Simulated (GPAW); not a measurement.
# Collinear magnetic orders of MnNi3 with GPAW

Does MnNi3 prefer parallel or opposed moments, or none?

Calculated with GPAW 26.7.0; PBE; plane waves with GPAW's PAW setups, scalar-relativistic.

## 1. The starting structure

Symmetry: Pm-3m, No. 221, cubic system. Conventional cell: a = 3.593 Å, b = 3.593 Å, c = 3.593 Å, α = 90.00°, β = 90.00°, γ = 90.00°. Nearest to Mn lie 12 Ni at 2.54 Å. Nearest to Ni lie 4 Mn at 2.54 Å and 8 Ni at 2.54 Å. Farther neighbours are not listed.

## 2. Start 1: ferro ++++

The parallel start comes first: it fits the smallest cell, keeps the most symmetry and shows whether parallel moments form.

File order1.py:

```python
import json
import numpy as np
from ase import Atoms
from ase.parallel import paropen, parprint
from gpaw import GPAW

atoms = Atoms(['Mn', 'Ni', 'Ni', 'Ni'],
    cell=[[3.593, 0.0, 0.0],
         [0.0, 3.593, 0.0],
         [0.0, 0.0, 3.593]],
    scaled_positions=[[0.0, 0.0, 0.0],
         [0.0, 0.5, 0.5],
         [0.5, 0.0, 0.5],
         [0.5, 0.5, 0.0]],
    pbc=True,
    magmoms=[3.5, 1.0, 1.0, 1.0])
atoms.calc = GPAW(mode={'name': 'pw', 'ecut': 550},
    xc='PBE',
    kpts={'size': (8, 8, 8), 'gamma': True},
    occupations={'name': 'fermi-dirac', 'width': 0.05},
    convergence={'density': 1e-05, 'energy': 1e-05},
    maxiter=200,
    symmetry={'tolerance': 1e-4},
    txt='order1.txt')
e = atoms.get_potential_energy(force_consistent=True)
res = {'free_energy': e, 'energy_sigma0': atoms.get_potential_energy(), 'fermi_energy': atoms.calc.get_fermi_level()}
res['moments'] = atoms.get_magnetic_moments().tolist()
res['total'] = atoms.get_magnetic_moment()
parprint('site moments (muB):', np.round(res['moments'], 3))
parprint(f"total moment: {res['total']:.3f} muB")
parprint(f'free energy: {e:.6f} eV')
atoms.calc.write('order1.gpw')
with paropen('results.json', 'w') as f:
    json.dump(res, f)
```

The run is started by

```bash
$ OMP_NUM_THREADS=1 mpirun -n 4 gpaw python order1.py > order1.log
```

Log:

```text
site moments (muB): [3.187 0.589 0.589 0.589]
total moment: 4.921 muB
free energy: -32.015378 eV

--- order1.txt ---
Input parameters:
  mode=PW(ecut=550),
  convergence={'density': 1e-05, 'energy': 1e-05},
  kpts=MonkhorstPack(size=(8, 8, 8), gamma=True),
  maxiter=200,
  occupations=Occupations(name='fermi-dirac', width=0.05),
  symmetry=Symmetry(tolerance=0.0001),
  xc=XC(name='PBE')

Diagonalizing LCAO Hamiltonian
Converting LCAO to pw mode
   .--------.
  /|        |
 * |        |
 |Ni        |
 | .-Ni-----.
 |/    Ni  /
 Mn-------*

Atoms  # Å, Bohr magnetons
|   | symbol |        x |        y |        z |    initial magnetic moments |
|---|--------|----------|----------|----------|-----------------------------|
| 0 |     Mn | 0.000000 | 0.000000 | 0.000000 | ( 0.0000,  0.0000,  3.5000) |
| 1 |     Ni | 0.000000 | 1.796500 | 1.796500 | ( 0.0000,  0.0000,  1.0000) |
| 2 |     Ni | 1.796500 | 0.000000 | 1.796500 | ( 0.0000,  0.0000,  1.0000) |
| 3 |     Ni | 1.796500 | 1.796500 | 0.000000 | ( 0.0000,  0.0000,  1.0000) |

Unit cell  # Å
| periodic |        x |        y |        z |  lengths |    angles |
|----------|----------|----------|----------|----------|-----------|
|      yes | 3.593000 | 0.000000 | 0.000000 | 3.593000 | 90.000000 |
|      yes | 0.000000 | 3.593000 | 0.000000 | 3.593000 | 90.000000 |
|      yes | 0.000000 | 0.000000 | 3.593000 | 3.593000 | 90.000000 |

Number of symmetries: 48

BZ-sampling:
  Number of BZ points: 512
  Number of IBZ points: 35

  Monkhorst-Pack size: [8, 8, 8]
  Monkhorst-Pack shift: [0.0625, 0.0625, 0.0625]

K-points  # in reciprocal-cell coordinates
|     |                                coordinates |     weight |
|-----|--------------------------------------------|------------|
|   0 | (  0.00000000,   0.00000000,   0.00000000) | 0.00195312 |
|   1 | (  0.12500000,   0.00000000,   0.00000000) | 0.01171875 |
|   2 | (  0.12500000,   0.12500000,   0.00000000) | 0.02343750 |
|   3 | (  0.12500000,   0.12500000,   0.12500000) | 0.01562500 |
|   4 | (  0.25000000,   0.00000000,   0.00000000) | 0.01171875 |
|   5 | (  0.25000000,   0.12500000,   0.00000000) | 0.04687500 |
|   6 | (  0.25000000,   0.12500000,   0.12500000) | 0.04687500 |
|   7 | (  0.25000000,   0.25000000,   0.00000000) | 0.02343750 |
|   8 | (  0.25000000,   0.25000000,   0.12500000) | 0.04687500 |
|   9 | (  0.25000000,   0.25000000,   0.25000000) | 0.01562500 |
| ... |                                            |            |
|  34 | (  0.50000000,   0.50000000,   0.50000000) | 0.00195312 |

Plane wave coefficients: 1382
Cutoff: 550.0 eV

Spin-components: 2 (collinear spins)
Bands:           46
Projectors:      24
Spin-degeneracy: 1
Datatype:        complex128

Parallelization:
  kpt:    4
  domain: 1
  band:   1

Density:
  Valence electrons: 63.0
  Components: 2
  Grid points: [20 20 20]
  Charge: 0.0  # |e|

Potential:
  Grid points: [20 20 20]

species:
  Mn:
    name:    Manganese
    Z:       25.0
    valence: 15
    core:    10
    charge:  0.0  # [|e|]
    compensation charges:
      type: gauss
      rc: 0.38  # [Å]
      lmax: 2
    cutoffs:
      filter: 2.14  # [Å]
      core: 0.86  # [Å]
    projectors
    | kind |    occ | energy [eV] | rcut [Å] |
    |------|--------|-------------|----------|
    |   3s |  2.000 |     -85.859 |    1.275 |
    |   4s |  2.000 |      -5.106 |    1.275 |
    |   3p |  6.000 |     -54.597 |    1.281 |
    |   4p |  0.000 |      -1.371 |    1.281 |
    |   3d |  5.000 |      -6.771 |    1.138 |
    |    d |        |      20.441 |    1.138 |

    Using partial waves for Mn as LCAO basis

  Ni:
    name:    Nickel
    Z:       28.0
    valence: 16
    core:    12
    charge:  0.0  # [|e|]
    compensation charges:
      type: gauss
      rc: 0.36  # [Å]
      lmax: 2
    cutoffs:
      filter: 2.14  # [Å]
      core: 1.98  # [Å]
    projectors
    | kind |    occ | energy [eV] | rcut [Å] |
    |------|--------|-------------|----------|
    |   4s |  2.000 |      -5.642 |    1.164 |
    |   3p |  6.000 |     -71.394 |    1.207 |
    |   4p |  0.000 |      -1.226 |    1.207 |
    |   3d |  8.000 |      -8.875 |    1.138 |
    |    s |        |      21.570 |    1.164 |
    |    d |        |      18.337 |    1.138 |

    Using partial waves for Ni as LCAO basis

Reference energy: -155618.083415  # eV

eigensolver:
  PPCG
  Converge bands: occupied
  niter=2

density mixing:
  MSR1-Mixer
  Pratt-step length: 0.05
  Maximum mixing coefficient: 0.75
  Old densities: 10
  SVD Regularization: 0.005
  Good broyden scale: 1.0
  Trust region scale: 1.0
  Backstep threshold: 4.0
  History deletion threshold: 6.0
  Fourier metric: weight=20.0, sigma=0.015

occupation numbers:
  Fermi-Dirac:
    width: 0.0500  # eV

poisson solver:
  ecut: 4400.0  # eV

xc functional:
  name: PBE with 2 nearest neighbor stencil

convergence criteria:
- Maximum integral of absolute [dens]ity change: 1e-05 electrons / valence electron
- Maximum [total energy] change in last 3 cyles: 1e-05 eV / valence electron
- Maximum integral of absolute [eigenst]ate change: 4e-08 eV^2 / valence electron
maximum number of iterations: 200

SCF iterations
|iter     |      energy | eigst |  dens |  magmom |
|---------|-------------|-------|-------|---------|
|iter:   1|       0s |  -31.749711 | +0.49 |       |  +6.5080|
|iter:   2|       1s |  -31.544534 | -1.53 | -1.18 |  +6.4059|
|iter:   3|       3s |  -31.597182 | -2.89 | -1.49 |  +6.3194|
|iter:   4|       5s |  -31.905193 | -2.38 | -1.52 |  +5.6529|
|iter:   5|       6s |  -31.999845 | -2.39 | -1.83 |  +5.0539|
|iter:   6|       8s |  -31.998422 | -4.11 | -2.38 |  +5.0717|
|iter:   7|       9s |  -31.999643 | -4.05 | -2.47 |  +4.9410|
|iter:   8|      11s |  -31.999978 | -5.29 | -3.07 |  +4.9422|
|iter:   9|      13s |  -32.000027c| -5.55 | -3.30 |  +4.9168|
|iter:  10|      14s |  -32.000010c| -6.22 | -3.55 |  +4.9186|
|iter:  11|      16s |  -32.000006c| -7.25 | -4.11 |  +4.9200|
|iter:  12|      18s |  -32.000003c| -7.74c| -4.49 |  +4.9210|
|iter:  13|      19s |  -32.000001c| -7.72c| -4.76 |  +4.9214|
|iter:  14|      20s |  -32.000001c| -8.32c| -5.50c|  +4.9214|

Converged in 14 steps
Energy contributions relative to reference atoms: (reference = -155618.083415)

Energy contributions:
  Kinetic:          19.415986
  Coulomb:         -14.034592
  Zero:              0.460507
  External:          0.000000
  Xc:              -37.826524
  Entropy:          -0.030756
  Spinorbit:         0.000000
  ----------------------------
  Free energy:     -32.015378
  Extrapolated:    -32.000001

dipole moment: (-15.477746, -15.477746, -15.477746)  # |e|*Ang

Total magnetic moment: (0.000000, 0.000000, 4.921363)

Local magnetic moments
|        x |        y |        z |
|----------|----------|----------|
| 0.000000 | 0.000000 | 3.186731 |  # Mn   0
| 0.000000 | 0.000000 | 0.588655 |  # Ni   1
| 0.000000 | 0.000000 | 0.588655 |  # Ni   2
| 0.000000 | 0.000000 | 0.588655 |  # Ni   3

Fermi level: 8.259
Eigenvalues  # (at kpt = [0.000, 0.000, 0.000])
| band index |      eig [eV] | occ [0-1] |      eig [eV] | occ [0-1] |
|------------|---------------|-----------|---------------|-----------|
|          0 |       -72.214 |     1.000 |       -68.641 |     1.000 |
|        ... |               |           |               |           |
|         20 |         6.038 |     1.000 |         6.943 |     1.000 |
|         21 |         6.038 |     1.000 |         6.943 |     1.000 |
|         22 |         6.038 |     1.000 |         6.943 |     1.000 |
|         23 |         7.152 |     1.000 |         7.854 |     1.000 |
|         24 |         7.152 |     1.000 |         7.854 |     1.000 |
|         25 |         7.642 |     1.000 |         8.455 |     0.019 |
|         26 |         7.809 |     1.000 |         8.741 |     0.000 |
|         27 |         7.809 |     1.000 |         8.741 |     0.000 |
|         28 |         7.809 |     1.000 |         8.741 |     0.000 |
|         29 |         8.035 |     0.989 |        10.249 |     0.000 |
|         30 |         8.035 |     0.989 |        10.249 |     0.000 |
|         31 |         8.406 |     0.050 |        10.709 |     0.000 |
|         32 |         8.406 |     0.050 |        10.709 |     0.000 |
|         33 |         8.406 |     0.050 |        10.709 |     0.000 |
|         34 |        10.609 |     0.000 |        10.759 |     0.000 |
|         35 |        10.609 |     0.000 |        10.759 |     0.000 |
|        ... |               |           |               |           |
|         45 |        22.930 |     0.000 |        23.439 |     0.000 |

No gap
No difference between direct/indirect transitions
```

Run time: 28 s. Hardware: 4 MPI ranks of Arm Neoverse V1, shared host; peak memory 0.78 GiB.

Spin moment in the augmentation sphere by atom:

```csv
atom,spin moment in the augmentation sphere (μB)
Mn1,3.19
Ni2,0.59
Ni3,0.59
Ni4,0.59
```

This step gave:

```yaml
magnetization: 4.921 μB
final_state: ferromagnetic
```

After 14 cycles the largest moment stands at 3.19 μB.

## 3. Start 2: antiferro q=(0,0,1/2) +-+--++-

An opposed order shows whether the pairs that it reverses prefer unlike signs.

The cell is doubled to 8 atoms to hold this order. Its mesh is chosen so that both cells sample the same points.

File order2.py:

```python
import json
import numpy as np
from ase import Atoms
from ase.parallel import paropen, parprint
from gpaw import GPAW

atoms = Atoms(['Mn', 'Mn', 'Ni', 'Ni', 'Ni', 'Ni', 'Ni', 'Ni'],
    cell=[[3.593, 0.0, 0.0],
         [0.0, 3.593, 0.0],
         [0.0, 0.0, 7.186]],
    scaled_positions=[[0.0, 0.0, 0.0],
         [0.0, 0.0, 0.5],
         [0.0, 0.5, 0.25],
         [0.0, 0.5, 0.75],
         [0.5, 0.0, 0.25],
         [0.5, 0.0, 0.75],
         [0.5, 0.5, 0.0],
         [0.5, 0.5, 0.5]],
    pbc=True,
    magmoms=[3.5, -3.5, 1.0, -1.0, -1.0, 1.0, 1.0, -1.0])
atoms.calc = GPAW(mode={'name': 'pw', 'ecut': 550},
    xc='PBE',
    kpts={'size': (8, 8, 4), 'gamma': True},
    occupations={'name': 'fermi-dirac', 'width': 0.05},
    convergence={'density': 1e-05, 'energy': 1e-05},
    maxiter=200,
    symmetry={'tolerance': 1e-4},
    txt='order2.txt')
e = atoms.get_potential_energy(force_consistent=True)
res = {'free_energy': e, 'energy_sigma0': atoms.get_potential_energy(), 'fermi_energy': atoms.calc.get_fermi_level()}
res['moments'] = atoms.get_magnetic_moments().tolist()
res['total'] = atoms.get_magnetic_moment()
parprint('site moments (muB):', np.round(res['moments'], 3))
parprint(f"total moment: {res['total']:.3f} muB")
parprint(f'free energy: {e:.6f} eV')
atoms.calc.write('order2.gpw')
with paropen('results.json', 'w') as f:
    json.dump(res, f)
```

The run is started by

```bash
$ OMP_NUM_THREADS=1 mpirun -n 4 gpaw python order2.py > order2.log
```

Log:

```text
site moments (muB): [ 3.178 -3.178 -0.     0.     0.    -0.     0.167 -0.167]
total moment: -0.000 muB
free energy: -63.654656 eV

--- order2.txt ---
Input parameters:
  mode=PW(ecut=550),
  convergence={'density': 1e-05, 'energy': 1e-05},
  kpts=MonkhorstPack(size=(8, 8, 4), gamma=True),
  maxiter=200,
  occupations=Occupations(name='fermi-dirac', width=0.05),
  symmetry=Symmetry(tolerance=0.0001),
  xc=XC(name='PBE')

Diagonalizing LCAO Hamiltonian
Converting LCAO to pw mode
   .--------.
  /|        |
 * |        |
 |Ni        |
 | | Ni     |
 | |   Ni   |
 | |        |
 Mn|        |
 |Ni        |
 | .-Ni-----.
 |/    Ni  /
 Mn-------*

Atoms  # Å, Bohr magnetons
|   | symbol |        x |        y |        z |    initial magnetic moments |
|---|--------|----------|----------|----------|-----------------------------|
| 0 |     Mn | 0.000000 | 0.000000 | 0.000000 | ( 0.0000,  0.0000,  3.5000) |
| 1 |     Mn | 0.000000 | 0.000000 | 3.593000 | ( 0.0000,  0.0000, -3.5000) |
| 2 |     Ni | 0.000000 | 1.796500 | 1.796500 | ( 0.0000,  0.0000,  1.0000) |
| 3 |     Ni | 0.000000 | 1.796500 | 5.389500 | ( 0.0000,  0.0000, -1.0000) |
| 4 |     Ni | 1.796500 | 0.000000 | 1.796500 | ( 0.0000,  0.0000, -1.0000) |
| 5 |     Ni | 1.796500 | 0.000000 | 5.389500 | ( 0.0000,  0.0000,  1.0000) |
| 6 |     Ni | 1.796500 | 1.796500 | 0.000000 | ( 0.0000,  0.0000,  1.0000) |
| 7 |     Ni | 1.796500 | 1.796500 | 3.593000 | ( 0.0000,  0.0000, -1.0000) |

Unit cell  # Å
| periodic |        x |        y |        z |  lengths |    angles |
|----------|----------|----------|----------|----------|-----------|
|      yes | 3.593000 | 0.000000 | 0.000000 | 3.593000 | 90.000000 |
|      yes | 0.000000 | 3.593000 | 0.000000 | 3.593000 | 90.000000 |
|      yes | 0.000000 | 0.000000 | 7.186000 | 7.186000 | 90.000000 |

Number of symmetries: 8

BZ-sampling:
  Number of BZ points: 256
  Number of IBZ points: 45

  Monkhorst-Pack size: [8, 8, 4]
  Monkhorst-Pack shift: [0.0625, 0.0625, 0.125]

Plane wave coefficients: 2764
Cutoff: 550.0 eV

Spin-components: 2 (collinear spins)
Bands:           80
Projectors:      48
Spin-degeneracy: 1
Datatype:        complex128

Parallelization:
  kpt:    4
  domain: 1
  band:   1

Density:
  Valence electrons: 126.0
  Components: 2
  Grid points: [20 20 40]
  Charge: 0.0  # |e|

Potential:
  Grid points: [20 20 40]

[... setups left out ...]
Reference energy: -311236.166829  # eV

eigensolver:
  PPCG
  Converge bands: occupied
  niter=2

density mixing:
  MSR1-Mixer
  Pratt-step length: 0.05
  Maximum mixing coefficient: 0.75
  Old densities: 10
  SVD Regularization: 0.005
  Good broyden scale: 1.0
  Trust region scale: 1.0
  Backstep threshold: 4.0
  History deletion threshold: 6.0
  Fourier metric: weight=20.0, sigma=0.015

occupation numbers:
  Fermi-Dirac:
    width: 0.0500  # eV

poisson solver:
  ecut: 4400.0  # eV

xc functional:
  name: PBE with 2 nearest neighbor stencil

convergence criteria:
- Maximum integral of absolute [dens]ity change: 1e-05 electrons / valence electron
- Maximum [total energy] change in last 3 cyles: 1e-05 eV / valence electron
- Maximum integral of absolute [eigenst]ate change: 4e-08 eV^2 / valence electron
maximum number of iterations: 200

SCF iterations
|iter     |      energy | eigst |  dens |  magmom |
|---------|-------------|-------|-------|---------|
|iter:   1|       0s |  -63.057178 | +0.71 |       |  +0.0000|
|iter:   2|       8s |  -62.398679 | -0.58 | -1.16 |  -0.0000|
|iter:   3|      17s |  -62.565042 | -1.32 | -1.41 |  -0.0000|
|iter:   4|      25s |  -62.928511 | -2.00 | -1.46 |  -0.0000|
|iter:   5|      34s |  -63.447899 | -1.84 | -1.56 |  +0.0000|
|iter:   6|      42s |  -63.519416 | -1.94 | -1.77 |  -0.0000|
|iter:   7|      50s |  -63.565598 | -2.80 | -2.03 |  +0.0000|
|iter:   8|      59s |  -63.595290 | -2.76 | -2.13 |  -0.0000|
|iter:   9|      67s |  -63.598181 | -3.14 | -2.51 |  +0.0000|
|iter:  10|      76s |  -63.597564 | -3.60 | -2.79 |  -0.0000|
|iter:  11|      85s |  -63.597631c| -4.14 | -2.86 |  +0.0000|
|iter:  12|      93s |  -63.597752c| -4.78 | -3.49 |  -0.0001|
|iter:  13|     101s |  -63.597739c| -5.75 | -3.59 |  +0.0000|
|iter:  14|     110s |  -63.597736c| -5.99 | -3.66 |  +0.0001|
|iter:  15|     118s |  -63.597738c| -6.01 | -3.81 |  -0.0000|
|iter:  16|     126s |  -63.597762c| -6.45 | -3.89 |  -0.0002|
|iter:  17|     135s |  -63.597781c| -6.22 | -3.87 |  +0.0003|
|iter:  18|     143s |  -63.597786c| -5.35 | -3.79 |  -0.0008|
|iter:  19|     152s |  -63.597988c| -4.94 | -3.41 |  +0.0009|
|iter:  20|     160s |  -63.597739c| -5.48 | -3.33 |  -0.0000|
|iter:  21|     168s |  -63.597745c| -6.53 | -4.00 |  -0.0000|
|iter:  22|     177s |  -63.597754c| -6.99 | -4.20 |  -0.0000|
|iter:  23|     185s |  -63.597749c| -7.13 | -4.52 |  -0.0000|
|iter:  24|     193s |  -63.597755c| -7.77c| -4.52 |  -0.0000|
|iter:  25|     197s |  -63.597755c| -7.93c| -5.04c|  -0.0000|

Converged in 25 steps
Energy contributions relative to reference atoms: (reference = -311236.166829)

Energy contributions:
  Kinetic:          37.819460
  Coulomb:         -27.283945
  Zero:              0.922550
  External:          0.000000
  Xc:              -74.998918
  Entropy:          -0.113803
  Spinorbit:         0.000000
  ----------------------------
  Free energy:     -63.654656
  Extrapolated:    -63.597755

dipole moment: (-30.957867, -30.957867, -30.965740)  # |e|*Ang

Total magnetic moment: (0.000000, 0.000000, -0.000009)

Local magnetic moments
|        x |        y |         z |
|----------|----------|-----------|
| 0.000000 | 0.000000 |  3.177750 |  # Mn   0
| 0.000000 | 0.000000 | -3.177759 |  # Mn   1
| 0.000000 | 0.000000 | -0.000048 |  # Ni   2
| 0.000000 | 0.000000 |  0.000048 |  # Ni   3
| 0.000000 | 0.000000 |  0.000048 |  # Ni   4
| 0.000000 | 0.000000 | -0.000048 |  # Ni   5
| 0.000000 | 0.000000 |  0.167307 |  # Ni   6
| 0.000000 | 0.000000 | -0.167308 |  # Ni   7

Fermi level: 8.272
Eigenvalues  # (at kpt = [0.000, 0.000, 0.000])
| band index |      eig [eV] | occ [0-1] |      eig [eV] | occ [0-1] |
|------------|---------------|-----------|---------------|-----------|
|          0 |       -72.397 |     1.000 |       -72.397 |     1.000 |
|        ... |               |           |               |           |
|         51 |         7.398 |     1.000 |         7.398 |     1.000 |
|         52 |         7.435 |     1.000 |         7.435 |     1.000 |
|         53 |         7.653 |     1.000 |         7.653 |     1.000 |
|         54 |         7.653 |     1.000 |         7.653 |     1.000 |
|         55 |         7.859 |     1.000 |         7.859 |     1.000 |
|         56 |         7.860 |     1.000 |         7.860 |     1.000 |
|         57 |         7.988 |     0.997 |         7.988 |     0.997 |
|         58 |         8.150 |     0.921 |         8.150 |     0.921 |
|         59 |         8.360 |     0.148 |         8.360 |     0.148 |
|         60 |         8.360 |     0.148 |         8.360 |     0.148 |
|         61 |         8.405 |     0.066 |         8.405 |     0.066 |
|         62 |         8.406 |     0.064 |         8.406 |     0.064 |
|         63 |         8.434 |     0.038 |         8.434 |     0.038 |
|         64 |         9.861 |     0.000 |         9.861 |     0.000 |
|         65 |        10.006 |     0.000 |        10.006 |     0.000 |
|         66 |        10.006 |     0.000 |        10.006 |     0.000 |
|        ... |               |           |               |           |
|         79 |        18.422 |     0.000 |        18.422 |     0.000 |

No gap
No difference between direct/indirect transitions
```

Elapsed: 3.6 min, on 4 MPI ranks; peak memory 1.2 GiB.

Spin moment in the augmentation sphere by atom:

```csv
atom,spin moment in the augmentation sphere (μB)
Mn1,3.18
Mn2,-3.18
Ni3,0.00
Ni4,0.00
Ni5,0.00
Ni6,0.00
Ni7,0.17
Ni8,-0.17
```

Read from the output:

```yaml
magnetization: 0 μB
final_state: antiferromagnetic
```

The moments seeded on 4 Ni atoms fell under 0.15 μB.

It lies 47.0 meV a seeded atom over the first start, and its largest moment is 3.18 μB against 3.19 μB.

(Part 1 of 2 ends here.)

[Logs and program files are shortened in this print: banners, set-up blocks, solver, clock and traceback lines can be left out without a mark of their own.]

[Logs are printed without paths, hosts, clocks, repeated set-up lines and the standing remarks that a program may print on its own settings, such as how far it seeks lower states.]

[Hosts, paths, dates, database ids (printed as entryN), source tags and the programs' standing remarks are cut or masked in the printed files.]

[Where a cell is said to come from a database of computed structures, the database is the Materials Project.]
